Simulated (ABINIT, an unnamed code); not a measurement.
# Do two plane-wave codes agree on AlN (P6_3/mmc)?, part 2 of 2

Wanted: a cross-check of GW on AlN (P6_3/mmc) between programs and kinds of potentials.

ABINIT 10.8.3.22 (patched build) and the unnamed code; LDA and many-body steps on it, plane waves. Known limits of the many-body steps: not at the basis limit; coarse k mesh.

So far. Step 3 (Screening, 3×3×2 mesh, 34 bands, screening to 114.3 eV): Local fields lower ε∞ by 8 %. On a Γ-centred mesh this coarse the value itself is usually too large, while a short band sum pulls it down. Step 4 (ABINIT, norm-conserving, Godby-Needs plasmon pole): The gap on the mesh goes from 3.30 eV to 4.40 eV, a correction of +1.10 eV.

## (6) ABINIT, norm-conserving, contour deformation

This step: G0W0 on LDA, plane waves, norm-conserving pseudopotentials.

The input, run.abi:

```
acell 3*1.0 Angstrom
rprim 
  3.312115741816 -0.000000000004 0.000000000000
  -1.656057870905 2.868376372688 0.000000000000
  0.000000000000 0.000000000000 4.187563000000
ntypat 2
znucl 13 7
natom 4
typat 1 1 2 2
xred 
  0.333333333333 0.666666666667 0.750000000000
  0.666666666667 0.333333333333 0.250000000000
  0.333333333333 0.666666666667 0.250000000000
  0.666666666667 0.333333333333 0.750000000000
pp_dirpath "pseudos"
pseudos "Al.upf, N.upf"
ecut 36
ngkpt 3 3 2
nshiftk 1
shiftk 0 0 0
kptopt 1
chksymbreak 0
istwfk *1
occopt 1
irdwfk 1
optdriver 4
nband 34
gwcalctyp 2
ecutsigx 36
symsigma 1
nkptgw 1
kptgw 
  0.0000000000 0.0000000000 0.0000000000
bdgw 
  6 10
ecuteps 4.2
irdscr 1
indata_prefix "in"
outdata_prefix "out"
tmpdata_prefix "tmp"
```

On the command line:

```
$ abinit run.abi > log
```

Numbers of over 12 decimals in the logs are rounded to 6 here.

The log of the run:

```text
.Version 10.8.3.22 of ABINIT. v10.8.2 released Aug 2026.

 Symmetries : space group P6_3/m m c (#194); Bravais hP (primitive hexag.)
[... echo of the input left out ...]
== DATASET  1 ==================================================================
-   mpi_nproc: 1, omp_nthreads: -1 (-1 if OMP is not activated)

--- !DatasetInfo
iteration_state: {dtset: 1, }
dimensions: {natom: 4, nkpt: 6, mband: 34, nsppol: 1, nspinor: 1, nspden: 1, mpw: 2794, }
cutoff_energies: {ecut:  36.0, pawecutdg:  -1.0, }
electrons: {nelect:   1.60000000E+01, charge:   0.00000000E+00, occopt:   1.00000000E+00, tsmear:   1.00000000E-02, }

 SIGMA: Calculation of the GW corrections

 Based on a program developped by R.W. Godby, V. Olevano, G. Onida, and L. Reining.
 Incorporated in ABINIT by V. Olevano, G.-M. Rignanese, and M. Torrent.
.Using double precision arithmetic ; gwpc =  8

[... cell and pseudopotentials left out ...]
--------------------------------------------------------------------------------

 ==== K-mesh for the wavefunctions ====
 Number of points in the irreducible wedge :     6
[... list of points left out ...]
 Together with 24 symmetry operations and time-reversal symmetry
 yields    18 points in the full Brillouin Zone.

 ==== Q-mesh for screening function ====
 Number of points in the irreducible wedge :     6
[... list of points left out ...]
 Together with 24 symmetry operations and time-reversal symmetry
 yields    18 points in the full Brillouin Zone.

 vcoul_init : cutoff-mode = AUXILIARY_FUNCTION
 q-points for optical limit:   1
     1)      0.000010    0.000020    0.000030
 setmesh: FFT mesh size selected  =    36x   36x   48
          total number of points  =        62208

 Number of electrons calculated from density =   16.0000; Expected =   16.0000
[...]
number of symmetry operations                      24
 number of k-points in BZ                           18
 number of q-points in BZ                           18
 number of frequencies for dSigma/dE                 9
 frequency step for dSigma/dE [eV]                0.25
 number of omega for Sigma on real axis              0
 max omega for Sigma on real axis  [eV]           0.00
 zcut for avoiding poles [eV]                     0.10

 EPSILON^-1 parameters (SCR file):
 dimension of the eps^-1 matrix on file            109
 dimension of the eps^-1 matrix used               109
 number of plane-waves for wavefunctions          2763
 number of bands                                    34
 number of q-points in IBZ                           6
 number of frequencies                              24
 number of real frequencies                         16
 number of imag frequencies                          8

 matrix elements of self-energy operator (all in [eV])

 Perturbative Calculation

--- !SelfEnergy_ee
iteration_state: {dtset: 1, }
kpoint     : [   0.000,    0.000,    0.000, ]
spin       : 1
KS_gap     :    3.298
QP_gap     :    4.413
Delta_QP_KS:    1.116
data: !SigmaeeData |
     Band     E0 <VxcDFT>   SigX SigC(E0)      Z dSigC/dE  Sig(E)    E-E0       E
        6   5.877 -16.550 -20.610   3.820   0.773  -0.294 -16.735  -0.186   5.691
        6   0.000   0.000   0.000   0.000   0.000   0.000   0.000   0.000   0.000
        7   5.877 -16.550 -20.610   3.820   0.773  -0.294 -16.735  -0.186   5.691
[...]
10  11.740 -10.531  -5.315  -3.680   0.812  -0.232  -9.284   1.247  12.986
       10   0.000   0.000   0.000  -0.000   0.000   0.000  -0.000  -0.000  -0.000

== END DATASET(S) ==============================================================
================================================================================

 -outvars: echo values of variables after computation  --------
           etotal      0.0000000000E+00
            nband          34
             nkpt           6
          spgroup         194
 [... the other variables as echoed above ...]

 Calculation completed.
```

Numbers from this step:

* G0W0 gap on the points computed: 4.413 eV
* starting gap on the mesh: 3.298 eV
* k of the valence top: 0, 0, 0
* k of the conduction bottom: 0, 0, 0
* Z at the valence top: 0.778
* Z at the conduction bottom: 0.8
* least direct G0W0 gap on the computed points: 4.413 eV

Against G0W0 in ABINIT (3×3×2 mesh, 34 bands, screening to 114.3 eV, Godby-Needs plasmon pole), the gap moves by +0.011 eV.

## (7) the unnamed code, norm-conserving, Godby-Needs plasmon pole

This step: unnamed code; G0W0 on LDA, plane waves, norm-conserving pseudopotentials.

Now the one-shot GW correction: screening in the RPA, then the self-energy of the levels asked for.

The input, input.yaml:

```yaml
crystal:
  lattice:
    - [3.3121157418, 0.0, 0.0]
    - [-1.6560578709, 2.8683763727, 0.0]
    - [0.0, 0.0, 4.187563]
  atoms:
    - { symbol: Al, position: [0.3333333333, 0.6666666667, 0.75] }
    - { symbol: Al, position: [0.6666666667, 0.3333333333, 0.25] }
    - { symbol: "N", position: [0.3333333333, 0.6666666667, 0.25] }
    - { symbol: "N", position: [0.6666666667, 0.3333333333, 0.75] }
kpoints:
  mp_grid: { grid: [3, 3, 2] }
hamiltonian:
  xc: lda
  pseudopotentials: { kind: nc, accuracy: standard }
scf:
  occupations: { method: fixed }
gw:
  n_empty_bands: 26
  ecut_chi: 114.29
  qp_bands: [v2, c2]
  qp_kpoints: [[0.0, 0.0, 0.0]]
  screening: { model: godby_needs }
  pair_densities: pseudo
  plasmon_pole_fit_frequency: 23.5486
basis:
  ecutwfc: 979.61
```

On the command line:

```
$ dft run input.yaml --threads 1 --pin off --max-ram 1382MiB --backend cpu --events-out ev --progress --plain --runs-dir out
```

The log of the run:

```text
Warning: basis.ecutwfc = 979.61 eV is below the records' recommended 1142.878222 eV, and the density's cutoff is lower with it unless basis.ecutrho_ratio is high enough to keep the records' density cutoff: compare with a run at a higher cutoff
Engine: dft, aarch64-unknown-linux-gnu
Pseudopotentials: kind: nc
Pseudopotential: Al, nc, valence charge 3, recommended cutoff 598.650497 eV (normal), Al.nc.paw (PseudoDojo's, or run here from an input of PseudoDojo's; its table is named by hamiltonian.pseudopotentials.accuracy)
Pseudopotential: N, nc, valence charge 5, recommended cutoff 1142.878222 eV (normal), N.nc.paw (PseudoDojo's, or run here from an input of PseudoDojo's; its table is named by hamiltonian.pseudopotentials.accuracy)
Functional definition: SPW92
  exchange = slater_x
  correlation = pw_c
Crystal: 4 atoms, lattice volume = 39.784 Å³
Basis set: ecut = 979.61 eV, 2763 PW (Γ)
Bands: 12, of which v1, the nominal top of the filled ones, is band 8 counted from 1 (7 counted from 0)
Symmetry: 24 space group operations
Space group: P63/mmc (ITA 194), of the structure as read, at distance tolerance 3.4e-5 Å
k-points: 6 of 18
Non-local potential: Al, projectors of the file, l = 0: 2, l = 1: 2, l = 2: 2
Non-local potential: N, projectors of the file, l = 0: 2, l = 1: 2
Initial density: superposition of atomic densities (chi_scale 0.1, normalization cell, long waves kept (reshape's long-wave potential 0.00 eV rms))
Initial wavefunctions: pseudopotential atomic-orbital guess
Functional: x = slater, c = lda
SCF iter   1: F=—  HF=-701.442739 eV  |F-HF|=—  |Δ(HF+E_count)|=         —  Δρ=1.42e-1  dr2=9.43e0  ethr=3.10e-3  ⟨swp⟩=5.0  Hψ=409  notcnv=0  defer=12
preconditioner: auto → none  [insulator: Δε(μ)=4.938 eV  Ē_g=14.661 eV  n_scr=8 (ndim 8)  ℏωp=23.5 eV  f_vac=0.000  ε∞_Penn≈3.6]
SCF iter   2: F=—  HF=-698.862637 eV  |F-HF|=—  |Δ(HF+E_count)|=    2.58e0  Δρ=7.17e-2  dr2=1.20e0  ethr=3.10e-3  ⟨swp⟩=3.5  Hψ=231  notcnv=0  defer=12
SCF iter   3: F=—  HF=-698.516324 eV  |F-HF|=—  |Δ(HF+E_count)|=   3.46e-1  Δρ=2.01e-2  dr2=8.73e-2  ethr=3.10e-3  ⟨swp⟩=2.2  Hψ=161  notcnv=0  defer=10
SCF iter   4: F=—  HF=-698.492514 eV  |F-HF|=—  |Δ(HF+E_count)|=   2.38e-2  Δρ=8.97e-4  dr2=1.52e-4  ethr=5.46e-4  ⟨swp⟩=2.0  Hψ=84  notcnv=0  defer=12
SCF iter   5: F=—  HF=-698.492445 eV  |F-HF|=—  |Δ(HF+E_count)|=   6.85e-5  Δρ=1.54e-4  dr2=4.85e-6  ethr=9.48e-7  ⟨swp⟩=2.0  Hψ=118  notcnv=0  defer=12
SCF iter   6: F=—  HF=-698.492445 eV  |F-HF|=—  |Δ(HF+E_count)|=   4.74e-8  Δρ=2.86e-5  dr2=1.50e-7  ethr=3.03e-8  ⟨swp⟩=2.8  Hψ=124  notcnv=0  defer=7
SCF iter   7: F=-698.492445 eV  HF=-698.492445 eV  |F-HF|=1.05e-10  |Δ(HF+E_count)|=   1.30e-8  Δρ=1.51e-6  dr2=6.00e-10  ethr=6.25e-10  ⟨swp⟩=5.3  Hψ=308  notcnv=0
SCF 1 converged in 7 iterations: F = -698.492445 eV  dr2 = 6.00e-10
NSCF: frozen V_eff on 6 k-points
G₀W₀ screening: q 1/6
[... further progress lines ...]
NSCF: frozen V_eff on 1 k-points
NSCF: frozen V_eff on 1 k-points
SCF converged after 7 iterations
Free energy (F): -698.492445 eV
Harris-Foulkes:  -698.492445 eV  (|F-HF|=1.05e-10)
Internal energy: -698.492445 eV  (E = F + TS)
E sigma→0 (E₀):  -698.492445 eV
Fermi energy:    8.687116 eV
--- Per-component energies (eV) ---
  E_band       = 36.325500
  E_kinetic    = 448.046296
  E_local      = -422.011302  (includes V_loc(G=0)·N_el)
  E_nonlocal   = -40.611578
  E_hartree    = 151.382802
  E_xc         = -231.763982
  E_vxc        = -251.863421  (∫ρ·V_xc dr)
  E_ewald      = -603.534681
  E_smearing   = -0.000000  (= −TS)
  E_closure    = -0.000000  (closes the sum)
  Σ components = -698.492445   (vs F -698.492445, Δ=0.00e0)
--- Band table (eV; the first three rows and the last of 6) ---
  k-point 0: bands = [... 4 lower, 5.4226, 7.0900, 7.0900, 8.6871, 11.9778, 12.9335, 16.7564, 16.7564]
  k-point 1: bands = [... 4 lower, 6.2175, 6.2175, 6.2175, 6.2175, 14.2642, 14.2642, 16.9646, 16.9646]
  k-point 2: bands = [... 4 lower, 4.4358, 4.8974, 6.8562, 7.2550, 12.9259, 15.3320, 16.5055, 17.0320]
  k-point 5: bands = [... 4 lower, 3.5204, 3.5204, 7.8748, 7.8748, 15.4494, 15.4494, 16.6376, 16.6376]
--- G₀W₀: ω_p = 23.5486 eV, 18 q-points, 26 empty bands' worth ---
  eigenvalues of the whole cell's RPA ε∞ on this k-mesh (on a slab, of 1 + 4πα/V) = 4.7288, 4.7288, 5.2176; static W/v taken at q = 0 is 0.203843
  GN-PPA: 65200/222617 pairs with Re ω̃² < 0 across q-mesh
    ik  band        ε_KS         Σx   Σc(E_QP)       V_xc       Z   E_QP_lin       E_QP  E_QP is
     0     7      7.0900   -20.9230     4.0496   -16.5408  0.7918     6.7566     6.7573  root
     0     8      8.6871   -21.2340     3.8132   -17.3646  0.7953     8.6308     8.6309  root
     0     9     11.9778    -7.6207    -3.8229   -12.5464  0.8168    13.0874    13.0807  root
     0    10     12.9335    -5.3211    -4.0649   -10.5349  0.8292    14.0901    14.0825  root
```

It took 2.4 s on 1 thread; peak memory 0.24 GiB.

This step gave:

```
G0W0 gap on the points computed : 4.450 eV
starting gap on the mesh        : 3.291 eV
Z at the valence top            : 0.7953
Z at the conduction bottom      : 0.8168
k of the valence top            : 0, 0, 0
k of the conduction bottom      : 0, 0, 0
gap by the linearised equation  : 4.457 eV
```

Against G0W0 in ABINIT (3×3×2 mesh, 34 bands, screening to 114.3 eV, Godby-Needs plasmon pole), the gap moves by +0.048 eV.

## (8) the unnamed code, PAW, contour deformation

This step: G0W0 on LDA, plane waves, PAW.

Edit input.yaml of step 7 so:

```diff
@@ -14,3 +14,2 @@
   xc: lda
-  pseudopotentials: { kind: nc, accuracy: standard }
 scf:
@@ -22,6 +21,2 @@
   qp_kpoints: [[0.0, 0.0, 0.0]]
-  screening: { model: godby_needs }
-  pair_densities: pseudo
-  plasmon_pole_fit_frequency: 23.5486
-basis:
-  ecutwfc: 979.61
+  screening: { model: contour_deformation }
```

The log of the run:

```text
[...]
Crystal: 4 atoms, lattice volume = 39.784 Å³
Basis set: ecut = 420 eV, 769 PW (Γ)
Bands: 12, of which v1, the nominal top of the filled ones, is band 8 counted from 1 (7 counted from 0)
Symmetry: 24 space group operations
[...]
k-points: 6 of 18
[...]
SCF iter   1: F=—  HF=-1779.246673 eV  |F-HF|=—  |Δ(HF+E_count)|=         —  Δρ=6.31e-3  dr2=1.58e-2  ethr=1.77e-3  ⟨swp⟩=4.8  Hψ=400  notcnv=0  defer=12
[...]
SCF iter   6: F=-1779.241547 eV  HF=-1779.241547 eV  |F-HF|=3.37e-11  |Δ(HF+E_count)|=   1.39e-8  Δρ=1.18e-6  dr2=2.54e-10  ethr=3.74e-10  ⟨swp⟩=2.8  Hψ=333  notcnv=0
SCF 1 converged in 6 iterations: F = -1779.241547 eV  dr2 = 2.54e-10
[...]
NSCF: frozen V_eff on 6 k-points
G₀W₀ screening: q 1/6
[... further progress lines ...]
[...]
SCF converged after 6 iterations
Free energy (F): -1779.241547 eV
[...]
Internal energy: -1779.241547 eV  (E = F + TS)
E sigma→0 (E₀):  -1779.241547 eV
Fermi energy:    8.717671 eV
[...]
--- Band table (eV; the first three rows and the last of 6) ---
  k-point 0: bands = [... 4 lower, 5.4501, 7.1127, 7.1127, 8.7177, 11.9861, 12.9554, 16.7647, 16.7647]
  k-point 1: bands = [... 4 lower, 6.2417, 6.2417, 6.2417, 6.2417, 14.2795, 14.2795, 16.9680, 16.9680]
  k-point 2: bands = [... 4 lower, 4.4679, 4.9216, 6.8824, 7.2834, 12.9425, 15.3486, 16.5009, 17.0565]
  k-point 5: bands = [... 4 lower, 3.5523, 3.5523, 7.8983, 7.8983, 15.4520, 15.4520, 16.6469, 16.6469]
--- G₀W₀: contour deformation, 5 samples at zero and on the imaginary axis and 1 off it, 18 q-points, 26 empty bands' worth ---
[...]
0     7      7.1127   -21.5988     3.9523   -17.5414  0.7799     7.0075     7.0076  root
     0     8      8.7177   -22.0293     3.7054   -18.5249  0.7855     8.9183     8.9186  root
     0     9     11.9861    -9.3654    -3.8605   -14.5517  0.8088    13.3301    13.3119  root
     0    10     12.9554    -8.2012    -4.1371   -13.9482  0.8213    14.5942    14.5654  root
```

Elapsed: 1.1 s, on 1 thread; peak memory 0.24 GiB.

This step gave:

```yaml
g0w0_gap_on_the_points_computed: 4.393 eV
starting_gap_on_the_mesh: 3.268 eV
z_at_the_valence_top: 0.7855
z_at_the_conduction_bottom: 0.8088
k_of_the_valence_top: 0, 0, 0
k_of_the_conduction_bottom: 0, 0, 0
gap_by_the_linearised_equation: 4.412 eV
```

Against G0W0 in ABINIT (3×3×2 mesh, 34 bands, screening to 114.3 eV, contour deformation), the gap moves by −0.020 eV.

## (9) the unnamed code, norm-conserving, contour deformation

This step: G0W0 on LDA, plane waves, norm-conserving pseudopotentials.

Edit input.yaml of step 8 so:

```diff
@@ -14,2 +14,3 @@
   xc: lda
+  pseudopotentials: { kind: nc, accuracy: standard }
 scf:
@@ -22 +23,4 @@
   screening: { model: contour_deformation }
+  pair_densities: pseudo
+basis:
+  ecutwfc: 979.61
```

The log of the run:

```text
[...]
Crystal: 4 atoms, lattice volume = 39.784 Å³
Basis set: ecut = 979.61 eV, 2763 PW (Γ)
Bands: 12, of which v1, the nominal top of the filled ones, is band 8 counted from 1 (7 counted from 0)
Symmetry: 24 space group operations
[...]
k-points: 6 of 18
[...]
k-point 5: bands = [... 4 lower, 3.5204, 3.5204, 7.8748, 7.8748, 15.4494, 15.4494, 16.6376, 16.6376]
[...]
0     7      7.0900   -20.9230     4.0418   -16.5408  0.7797     6.7483     6.7495  root
     0     8      8.6871   -21.2340     3.7978   -17.3646  0.7855     8.6154     8.6155  root
     0     9     11.9778    -7.6207    -3.8268   -12.5464  0.8075    13.0887    13.0767  root
     0    10     12.9335    -5.3211    -4.0706   -10.5349  0.8200    14.0901    14.0768  root
[key lines of the parts left out:]
SCF converged after 7 iterations
Free energy (F): -698.492445 eV
Fermi energy:    8.687116 eV
```

Run time: 2.3 s. Hardware: 1 thread; peak memory 0.24 GiB.

This step gave:

```yaml
g0w0_gap_on_the_points_computed: 4.461 eV
starting_gap_on_the_mesh: 3.291 eV
k_of_the_valence_top: 0, 0, 0
k_of_the_conduction_bottom: 0, 0, 0
gap_by_the_linearised_equation: 4.473 eV
```

Against G0W0 in ABINIT (3×3×2 mesh, 34 bands, screening to 114.3 eV, contour deformation), the gap moves by +0.048 eV.

## (10) The runs together

Times are wall times on the hardware named with each run, good to a factor of about two. A run's time includes the screening step that it read.

| run | mesh | bands | screening cutoff (eV) | DFT gap (eV) | gap on the mesh (eV) | direct (eV) | ε∞ used | time |
| --- | --- | --- | --- | --- | --- | --- | --- | --- |
| ABINIT, norm-conserving, Godby-Needs plasmon pole | 3×3×2 | 34 | 114.3 | 3.298 | 4.402 | 4.402 | 4.89 | - |
| ABINIT, norm-conserving, contour deformation | 3×3×2 | 34 | 114.3 | 3.298 | 4.413 | 4.413 | 4.90 | - |
| unnamed code, norm-conserving, Godby-Needs plasmon pole | 3×3×2 | 34 | 114.29 | 3.291 | 4.450 | - | 4.89 | 2.4 s |
| unnamed code, PAW, contour deformation | 3×3×2 | 34 | 114.29 | 3.268 | 4.393 | - | 4.95 | 1.1 s |
| unnamed code, norm-conserving, contour deformation | 3×3×2 | 34 | 114.29 | 3.291 | 4.461 | - | 4.89 | 2.3 s |

## (11) What came out

| Item | Value |
| --- | --- |
| ABINIT, norm-conserving, Godby-Needs plasmon pole | 4.402 eV |
| ABINIT, norm-conserving, contour deformation | 4.413 eV |
| unnamed code, norm-conserving, Godby-Needs plasmon pole | 4.450 eV |
| unnamed code, PAW, contour deformation | 4.393 eV |
| unnamed code, norm-conserving, contour deformation | 4.461 eV |
| known limits | not at the basis limit; coarse k mesh |

unnamed code, norm-conserving, Godby-Needs plasmon pole lies +0.048 eV from ABINIT, norm-conserving, Godby-Needs plasmon pole; the starts differ by −0.007 eV and the shifts by +0.055 eV. The unnamed code solves the quasiparticle equation for its root while ABINIT linearises it; linearised, the unnamed code gives 4.457 eV, +0.055 eV from ABINIT. The unnamed code, PAW, contour deformation lies −0.020 eV from ABINIT, norm-conserving, contour deformation; the starts differ by −0.029 eV and the shifts by +0.010 eV. The unnamed code solves the quasiparticle equation for its root while ABINIT linearises it; linearised, the unnamed code gives 4.412 eV, −0.001 eV from ABINIT. The unnamed code, norm-conserving, contour deformation lies +0.048 eV from ABINIT, norm-conserving, contour deformation; the starts differ by −0.007 eV and the shifts by +0.055 eV. The unnamed code solves the quasiparticle equation for its root while ABINIT linearises it; linearised, the unnamed code gives 4.473 eV, +0.060 eV from ABINIT. Rows with PAW differ in potentials and in the treatment of core-valence exchange; only pairs with norm-conserving files and the same frequency model test the programs themselves. The unnamed code builds its density on the GW mesh itself and its time holds the whole chain; ABINIT read a density from a denser mesh. Bands and cutoff are finite, so the gap is not at the basis limit. The miss can reach some tenths of an eV and take either sign; the mesh is an error of its own. In the G0W0 runs levels were corrected at 1 k point alone, so a gap called «on the mesh» is the least over those, and an edge elsewhere would be missed. Mesh or cutoff lie under what a gap needs, so these runs test behaviour and cost; their gaps are not to be quoted. The 3×3×2 mesh is coarse for this cell (its supercell is 8 Å along the shortest edge). The RPA ε∞ on it, from the LDA start, is 4.73 and 5.22; such meshes misread the long-range screening, most where the gap is narrow.

[Paths, hosts, dates, memory and timing lines, banners, echoed tables and standing remarks are left out of the program output.]

[Logs are printed without paths, hosts, clocks, repeated set-up lines and the standing remarks that a program may print on its own settings, such as how far it seeks lower states.]

[Runs of the session that timed out or met a known fault of the program may be left out.]

[Hosts, paths, dates, database ids (printed as entryN), source tags and the programs' standing remarks are cut or masked in the printed files.]

[G0W0 gaps are taken among the corrected bands and points alone; a level outside them can change the order at an edge.]

[Where the unnamed code stands beside ABINIT at settings called matched, ABINIT's density can come from a denser mesh and the files from another edition; pairs whose starting gaps differed by over 0.03 eV were left out, so agreement reads better than it is.]
